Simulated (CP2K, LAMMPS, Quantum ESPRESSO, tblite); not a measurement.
## Running glassy 57SiO2-43MgO (mol %) (59 atoms) with CP2K

Wanted: CP2K inputs and outputs for glassy 57SiO2-43MgO (mol %) (59 atoms), checked against a plane-wave reference.

Method: the method is named at each step, in CP2K 2026.2.

### Step 1. The structure

The cell holds 59 atoms: 13 Si, 10 Mg and 36 O. Cell: a = 9.221 Å, b = 9.221 Å, c = 9.221 Å, α = 90.0°, β = 90.0°, γ = 90.0°. 59 atoms (13 Si, 10 Mg, 36 O) placed at random at 2.46 g/cm³, melted at 4000 K for 10 ps at fixed volume with the Morse and Coulomb pair potential with partial charges (Pedone, Malavasi, Menziani, Cormack and Segre, J. Phys. Chem. B 110, 11780 (2006)). Quenched from 4000 K to 300 K at 5 K/ps and fixed volume, held 10 ps at zero pressure.

The yardstick, on the same geometry:

| Quantity | Value |
| --- | --- |
| method | Kohn-Sham DFT, PBE, SSSP efficiency 1.3.0 pseudopotentials, plane waves (Quantum ESPRESSO 7.5); sssp-pbe-1.3.0-efficiency, cutoffs 60/480 Ry, Γ point |
| r.m.s. force component | 1.276 eV/Å |
| longest force | 4.587 eV/Å |
| pressure | 4.556 GPa |
| gap (highest filled to lowest empty level) | 2.318 eV |
| time | 62 s on 4 MPI ranks of Arm Neoverse V2, shared host |
| CPU time | 4.2 min |

### Step 2. PBE, DZVP-UZH, 1200/60 Ry, diagonalisation

Method: Kohn-Sham DFT, PBE, GTH-PBE pseudopotentials, Gaussian and plane waves, DZVP-MOLOPT (UZH set), diagonalisation.

The input, input.inp:

```
&GLOBAL
  PROJECT cell
  RUN_TYPE ENERGY_FORCE
  PRINT_LEVEL LOW
&END GLOBAL
&FORCE_EVAL
  METHOD QS
  STRESS_TENSOR ANALYTICAL
  &DFT
    BASIS_SET_FILE_NAME BASIS_MOLOPT_UZH
    POTENTIAL_FILE_NAME POTENTIAL_UZH
    &MGRID
      CUTOFF 1200
      REL_CUTOFF 60
      NGRIDS 5
    &END MGRID
    &QS
      EPS_DEFAULT 1.0E-12
    &END QS
    &SCF
      SCF_GUESS ATOMIC
      EPS_SCF 5.0E-06
      MAX_SCF 200
      ADDED_MOS 14
      &DIAGONALIZATION
        ALGORITHM STANDARD
      &END DIAGONALIZATION
      &SMEAR ON
        METHOD FERMI_DIRAC
        ELECTRONIC_TEMPERATURE [K] 580
      &END SMEAR
      &MIXING
        METHOD BROYDEN_MIXING
        ALPHA 0.3
        NBROYDEN 12
      &END MIXING
      &PRINT
        &RESTART OFF
        &END RESTART
      &END PRINT
    &END SCF
    &XC
      &XC_FUNCTIONAL PBE
      &END XC_FUNCTIONAL
    &END XC
    &PRINT
      &MULLIKEN ON
      &END MULLIKEN
      &HIRSHFELD ON
        SHAPE_FUNCTION DENSITY
      &END HIRSHFELD
      &MO ON
        EIGENVALUES T
        OCCUPATION_NUMBERS T
        MO_INDEX_RANGE 173 196
        &EACH
          QS_SCF 0
        &END EACH
        ADD_LAST NUMERIC
      &END MO
    &END PRINT
  &END DFT
  &SUBSYS
    &CELL
      A 9.22139 0.00000 0.00000
      B 0.00000 9.22139 0.00000
      C 0.00000 0.00000 9.22139
    &END CELL
    &COORD
      Si 3.88147 5.97103 5.79684
      Si 2.21599 1.93926 0.98863
      Si 1.02376 8.45140 9.08076
      Si 3.01669 6.22103 0.78465
      Si 6.87344 6.24353 4.62176
      Si 7.31846 2.48710 7.36346
      Si 1.57870 6.01447 3.55687
      Si 8.34444 5.29999 8.44818
      Si 8.93599 8.47575 4.18928
      Si 7.38218 1.55528 2.56465
      Si 9.14780 4.00817 1.97946
      Si 4.64481 2.74724 2.62754
      Si 7.46269 0.02361 8.91478
      Mg 3.06519 2.90566 5.39802
      Mg 4.41797 0.95322 7.82647
      Mg 0.62171 1.27440 6.66411
      Mg 1.74459 4.48086 7.45725
      Mg 2.77794 8.64302 6.10622
      Mg 4.35554 3.55466 8.59092
      Mg 6.11314 5.59738 1.40543
      Mg 5.59821 1.94940 5.09012
      Mg 8.77443 3.66034 5.02271
      Mg 5.32978 7.07981 8.20694
      O 5.13115 3.68699 1.47118
      O 7.43797 2.33587 5.72178
      O 3.84753 4.54430 6.51989
      O 0.60419 4.71453 3.39209
      O 4.01684 1.14954 5.87965
      O 5.84378 2.46303 7.79078
      O 3.32855 2.00528 2.18473
      O 2.50951 5.94319 2.30738
      O 8.26513 0.37457 3.29231
      O 4.53038 6.65250 0.74988
      O 4.37721 3.37955 4.00420
      O 2.52343 6.04481 4.87424
      O 5.27417 6.26013 5.05434
      O 1.47745 0.52064 0.90407
      O 1.05917 3.03799 1.32834
      O 1.46906 8.98173 7.66952
      O 0.40021 5.79103 7.77824
      O 8.63224 8.21275 9.20286
      O 3.85039 7.19121 6.90784
      O 8.12700 3.67260 7.97724
      O 8.67410 5.00094 0.88737
      O 7.61585 5.16868 5.44007
      O 8.07932 1.05179 7.85211
      O 5.90704 1.70116 3.14034
      O 6.88487 5.91690 8.40520
      O 6.02655 8.94687 8.34130
      O 0.54812 7.27439 3.55005
      O 6.92342 5.86600 3.11240
      O 3.05339 2.11446 8.78264
      O 7.27937 0.97618 1.07125
      O 0.80641 0.03108 5.09307
      O 7.61281 7.77142 4.83939
      O 2.03866 7.30242 0.22104
      O 8.05387 2.98810 2.58789
      O 2.86711 4.88807 9.11433
      O 1.19998 3.12356 6.05255
    &END COORD
    &KIND Si
      BASIS_SET DZVP-MOLOPT-PBE-GTH-q4
      POTENTIAL GTH-PBE-q4
    &END KIND
    &KIND Mg
      BASIS_SET DZVP-MOLOPT-PBE-GTH-q10
      POTENTIAL GTH-PBE-q10
    &END KIND
    &KIND O
      BASIS_SET DZVP-MOLOPT-PBE-GTH-q6
      POTENTIAL GTH-PBE-q6
    &END KIND
  &END SUBSYS
  &PRINT
    &FORCES ON
    &END FORCES
    &STRESS_TENSOR ON
    &END STRESS_TENSOR
  &END PRINT
&END FORCE_EVAL
```

Started as:

```bash
$ OMP_NUM_THREADS=1 mpirun -np 4 cp2k.psmp -i input.inp > output.txt
```

Numbers of over 12 decimals in the logs are rounded to 6 here.

What it wrote:

```text
CP2K| version string:                                       CP2K version 2026.2
 CP2K| Input file name                                                 input.inp
 GLOBAL| Basis set file name                                    BASIS_MOLOPT_UZH
 GLOBAL| Potential file name                                       POTENTIAL_UZH
 GLOBAL| Run type                                                   ENERGY_FORCE
 GLOBAL| Total number of message passing processes                             4
 GLOBAL| Number of threads for this process                                    1
 TOTAL NUMBERS AND MAXIMUM NUMBERS
  Total number of            - Atomic kinds:                                   3
                             - Atoms:                                         59
                             - Shell sets:                                    59
                             - Shells:                                       295
                             - Primitive Cartesian functions:                302
                             - Cartesian basis functions:                    776
                             - Spherical basis functions:                    727
  Maximum angular momentum of- Orbital basis functions:                        2
                             - Local part of the GTH pseudopotential:          2
                             - Non-local part of the GTH pseudopotential:      2
 SCF PARAMETERS         Density guess:                                    ATOMIC
                        max_scf:                                             200
                        eps_scf:                                        5.00E-06
                        added MOs                                        14    0
                        Mixing method:                            BROYDEN_MIXING
                                                charge density mixing in g-space
                        Smear method:                                FERMI_DIRAC
                        Electronic temperature [K]:                        580.0
                        Electronic temperature [a.u.]:                  1.84E-03
                        Accuracy threshold:                             1.00E-10
 Extrapolation method: initial_guess
 Number of electrons:                                                        368
 Number of occupied orbitals:                                                184
 Number of molecular orbitals:                                               198
 Number of orbital functions:                                                727
 Number of independent orbital functions:                                    727
 SCF WAVEFUNCTION OPTIMIZATION
  Step     Update method      Convergence         Total energy    Change
     1 NoMix/Diag. 0.30E+00     1.19610263     -1266.5592205605 -1.27E+03
     2 Broy./Diag. 0.30E+00     0.14333712     -1205.1417473924  6.14E+01
     3 Broy./Diag. 0.30E+00     0.05964695     -1254.1881473260 -4.90E+01
     4 Broy./Diag. 0.30E+00     0.01928179     -1265.3191943909 -1.11E+01
[...]
14 Broy./Diag. 0.30E+00     0.00000523     -1264.4333426780  3.49E-05
    15 Broy./Diag. 0.30E+00     0.00000349     -1264.4334336436 -9.10E-05
  *** SCF run converged in    15 steps ***
  Electronic density on regular grids:       -368.0000000013       -0.0000000013
  Core density on regular grids:              367.9999999998       -0.0000000002
  Total charge density on r-space grids:       -0.0000000014
  Total charge density g-space grids:          -0.0000000014
  Overlap energy of the core charge distribution:               9.75784e-07
  Self energy of the core charge distribution:              -3092.865966
  Core Hamiltonian energy:                                    898.440716
  Hartree energy:                                            1162.415247
  Exchange-correlation energy:                               -232.423432
  Electronic entropic energy:                                  -1.6599e-10
  Fermi energy:                                                 0.182782
  Total energy:                                             -1264.433434
  Total energy (extrapolated to T->0):                      -1264.433434
 MO| EIGENVALUES AND OCCUPATION NUMBERS
 MO|
 MO|  Index      Eigenvalue [a.u.]        Eigenvalue [eV]             Occupation
 MO|    173               0.067723               1.842845               2.000000
 MO|    174               0.070423               1.916299               2.000000
 MO|    175               0.072850               1.982345               2.000000
[...]
MO|    195               0.360086               9.798449               0.000000
 MO|    196               0.369004              10.041115               0.000000
 MO| Sum:                                                             368.000000
 MO| E(Fermi):            0.182782 a.u.          4.973751 eV
 !-----------------------------------------------------------------------------!
                     Mulliken Population Analysis
 #  Atom  Element  Kind  Atomic population                           Net charge
       1     Si       1          2.881422                              1.118578
       2     Si       1          2.883206                              1.116794
       3     Si       1          2.870038                              1.129962
[...]
58     O        3          6.968750                             -0.968750
      59     O        3          7.437078                             -1.437078
 # Total charge                            368.000000                 -0.000000
 !-----------------------------------------------------------------------------!
 !-----------------------------------------------------------------------------!
                           Hirshfeld Charges
  #Atom  Element  Kind  Ref Charge     Population                    Net charge
      1       Si     1       4.000          3.533                         0.467
      2       Si     1       4.000          3.496                         0.504
      3       Si     1       4.000          3.481                         0.519
[...]
58       O      3       6.000          6.378                        -0.378
     59       O      3       6.000          6.434                        -0.434
  Total Charge                                                           -0.000
 !-----------------------------------------------------------------------------!
 ENERGY| Total FORCE_EVAL ( QS ) energy [hartree]          -1264.433440
 FORCES| Atomic forces [hartree/bohr]
 FORCES|   Atom     x               y               z               |f|
 FORCES|      1  4.13306991E-02  3.22267743E-03 -4.24150984E-03   4.16725658E-02
 FORCES|      2 -5.31278323E-04 -3.67051621E-03 -6.47688958E-03   7.46358122E-03
 FORCES|      3  2.14436305E-02  3.31514893E-02  2.62259169E-02   4.73988317E-02
[...]
FORCES|     58  4.00812848E-03 -1.86519173E-02 -1.39962208E-02   2.36612196E-02
 FORCES|     59  7.76636577E-03 -1.24495438E-02  4.53294263E-03   1.53575762E-02
 FORCES| Sum     4.06159300E-04 -1.99273553E-02  5.37052449E-03
 FORCES| Total atomic force                                       2.06423591E-02
 STRESS| Analytical stress tensor [bar]
 STRESS|                        x                   y                   z
 STRESS|      x        4.70593758561E+04  -2.11903231533E+03  -1.40679969032E+04
 STRESS|      y       -2.11903231533E+03   5.53419215148E+04  -1.26275174876E+04
 STRESS|      z       -1.40679969032E+04  -1.26275174876E+04   6.72160997781E+04
 STRESS| 1/3 Trace                                             5.65391323830E+04
```

Banners, paths, timers and routine set-up lines are dropped from the logs unmarked, and long logs keep their key lines alone; longer cuts are marked.

Against the reference:

| Item | Value |
| --- | --- |
| r.m.s. force component | 1.234 eV/Å |
| r.m.s. difference of force components | 194.8 meV/Å |
| longest difference of force vectors | 937.5 meV/Å |
| force difference over r.m.s. force | 15.27 % |
| slope of forces against the reference's | 0.9561 |
| correlation of force components | 0.9885 |
| gap (highest filled to lowest empty level) | 2.068 eV |
| gap difference | -0.2505 eV |
| pressure | 5.654 GPa |
| pressure difference | 1.098 GPa |

Length of the force difference by element (eV/Å):

```
element  atoms  mean  most
     Mg     10  0.58  0.94
      O     36  0.20  0.48
     Si     13  0.23  0.50
```

Levels nearest the highest filled one (eV from it): -2.10, -2.02, -1.96, -1.86, -1.74, -1.63, -1.55, -1.51, -1.27, -0.69, -0.27, 0.00, 2.07, 3.75, 4.11, 4.25, 4.73, 4.81, 5.19, 5.40, 5.43, 5.69, 5.86, 6.10.

The surroundings of O28, whose charge lies farthest from its element's mean, nearest first, numbered as they follow in the input and with coordinates relative to it.

```
atom      x      y      z  distance (Å)  bonds  Hirshfeld charge (e)     Fx     Fy  Fz (eV/Å)
 O28   0.00   0.00   0.00          0.00      4                 -0.44  -1.25  -0.71       0.90
Mg21   1.58   0.80  -0.79          1.94      4                  0.56   0.47   0.00      -0.04
Mg15   0.40  -0.20   1.95          2.00      4                  0.56   1.47   0.29       0.97
Mg14  -0.95   1.76  -0.48          2.05      4                  0.51  -0.37   0.29      -0.62
Mg18  -1.24  -1.73   0.23          2.14      4                  0.58  -1.94   0.03      -0.98
 O34   0.36   2.23  -1.88          2.94      3                 -0.36  -0.63   0.62       3.61
 O29   1.83   1.31   1.91          2.95      3                 -0.34  -4.15  -0.14       0.63
 O52  -0.96   0.96   2.90          3.21      3                 -0.35  -0.13  -0.23      -0.34
 O42  -0.17  -3.18   1.03          3.35      3                 -0.35  -0.74   0.40      -0.27
```

Forces lie 15 % from the reference's.

The difference per atom is largest on Mg (0.58 eV/Å on average, against 0.23 on Si). The forces add up to 1.1 eV/Å instead of zero, usually a sign of too coarse a grid.

### Step 3. GFN1-xTB, OT DIIS

Method: GFN1-xTB tight binding (the program's own implementation), orbital transformation.

The input, input.inp:

```
&GLOBAL
  PROJECT cell
  RUN_TYPE ENERGY_FORCE
  PRINT_LEVEL LOW
&END GLOBAL
&FORCE_EVAL
  METHOD QS
  STRESS_TENSOR ANALYTICAL
  &DFT
    &QS
      METHOD XTB
      &XTB
        GFN_TYPE 1
        DO_EWALD T
        CHECK_ATOMIC_CHARGES F
      &END XTB
    &END QS
    &SCF
      SCF_GUESS ATOMIC
      EPS_SCF 1.0E-06
      MAX_SCF 30
      &OT
        MINIMIZER DIIS
        PRECONDITIONER FULL_SINGLE_INVERSE
      &END OT
      &OUTER_SCF
        EPS_SCF 1.0E-06
        MAX_SCF 8
      &END OUTER_SCF
      &PRINT
        &RESTART OFF
        &END RESTART
      &END PRINT
    &END SCF
    &PRINT
      &MULLIKEN ON
      &END MULLIKEN
      &MO_CUBES
        NHOMO 1
        NLUMO 4
        WRITE_CUBE F
      &END MO_CUBES
    &END PRINT
  &END DFT
  &SUBSYS
    &CELL
      A 9.22139 0.00000 0.00000
      B 0.00000 9.22139 0.00000
      C 0.00000 0.00000 9.22139
    &END CELL
    &COORD
      SCALED
      Si 0.42092 0.64752 0.62863
      Si 0.24031 0.21030 0.10721
      Si 0.11102 0.91650 0.98475
      Si 0.32714 0.67463 0.08509
      Si 0.74538 0.67707 0.50120
      Si 0.79364 0.26971 0.79852
      Si 0.17120 0.65223 0.38572
      Si 0.90490 0.57475 0.91615
      Si 0.96905 0.91914 0.45430
      Si 0.80055 0.16866 0.27812
      Si 0.99202 0.43466 0.21466
      Si 0.50370 0.29792 0.28494
      Si 0.80928 0.00256 0.96675
      Mg 0.33240 0.31510 0.58538
      Mg 0.47910 0.10337 0.84873
      Mg 0.06742 0.13820 0.72268
      Mg 0.18919 0.48592 0.80869
      Mg 0.30125 0.93728 0.66218
      Mg 0.47233 0.38548 0.93163
      Mg 0.66293 0.60700 0.15241
[... 35 atom lines left out ...]
      O 0.22108 0.79190 0.02397
      O 0.87339 0.32404 0.28064
      O 0.31092 0.53008 0.98839
      O 0.13013 0.33873 0.65636
    &END COORD
  &END SUBSYS
  &PRINT
    &FORCES ON
    &END FORCES
    &STRESS_TENSOR ON
    &END STRESS_TENSOR
  &END PRINT
&END FORCE_EVAL
```

Started as:

```bash
$ OMP_NUM_THREADS=1 cp2k.psmp -i input.inp > output.txt
```

What it wrote:

```text
CP2K| version string:                                       CP2K version 2026.2
 CP2K| Input file name                                                 input.inp
 GLOBAL| Basis set file name                                           BASIS_SET
 GLOBAL| Potential file name                                           POTENTIAL
[... lines left out ...]
 Number of electrons:                                                        288
[... lines left out ...]
  Step     Update method    Convergence         Total energy    Change
[... lines left out ...]
  *** SCF run converged in    20 steps ***
[... lines left out ...]
  Total energy:                                              -205.856217
[... lines left out ...]
  outer SCF loop converged in   1 iterations or   20 steps
[... lines left out ...]
 Fermi Energy [eV] :   -2.770298
 ENERGY| Total FORCE_EVAL ( QS ) energy [hartree]           -205.856217
[... lines left out ...]
 FORCES|      1 -8.13713666E-04  3.93278311E-03  1.73924408E-02   1.78500955E-02
 FORCES|      2 -1.02786398E-03  9.44173565E-04 -1.89009395E-02   1.89524005E-02
 FORCES|      3 -8.18157533E-03  1.81016670E-02  1.85808231E-02   2.72002851E-02
[...]
FORCES|     58  2.87748259E-03 -3.41695172E-02 -3.21609444E-02   4.70123618E-02
 FORCES|     59  6.76760614E-03 -9.34650560E-03  3.16160149E-03   1.19646723E-02
 FORCES| Sum     3.90312782E-16 -5.44703171E-16 -2.30718222E-16
 FORCES| Total atomic force                                       7.08714689E-16
 STRESS| Analytical stress tensor [bar]
 STRESS|                        x                   y                   z
 STRESS|      x       -2.33743061510E+04  -6.95120428155E+03  -4.70297006881E+03
 STRESS|      y       -6.95120428155E+03   4.76542089665E+03  -9.61155632703E+02
 STRESS|      z       -4.70297006881E+03  -9.61155632703E+02  -9.52421606334E+03
 STRESS| 1/3 Trace                                            -9.37770043922E+03
```

Compared with the plane-wave run:

```
r.m.s. force component                  : 1.333 eV/Å
r.m.s. difference of force components   : 575.8 meV/Å
longest difference of force vectors     : 2423 meV/Å
force difference over r.m.s. force      : 45.14 %
slope of forces against the reference's : 0.9444
correlation of force components         : 0.9035
pressure                                : -0.9378 GPa
pressure difference                     : -5.494 GPa
```

Against the first run (15 %), the force difference from the reference is 45 %; the model has changed, so this is no error of the program alone.

[end of part 1 of 3]

[Also dropped from logs without a mark: logging warnings of Python, and SIESTA's first energy breakdown and zero terms.]

[Logs are printed without paths, hosts, clocks, repeated set-up lines and the standing remarks that a program may print on its own settings, such as how far it seeks lower states.]

[Hosts, paths, dates, database ids (printed as entryN), source tags and the programs' standing remarks are cut or masked in the printed files.]
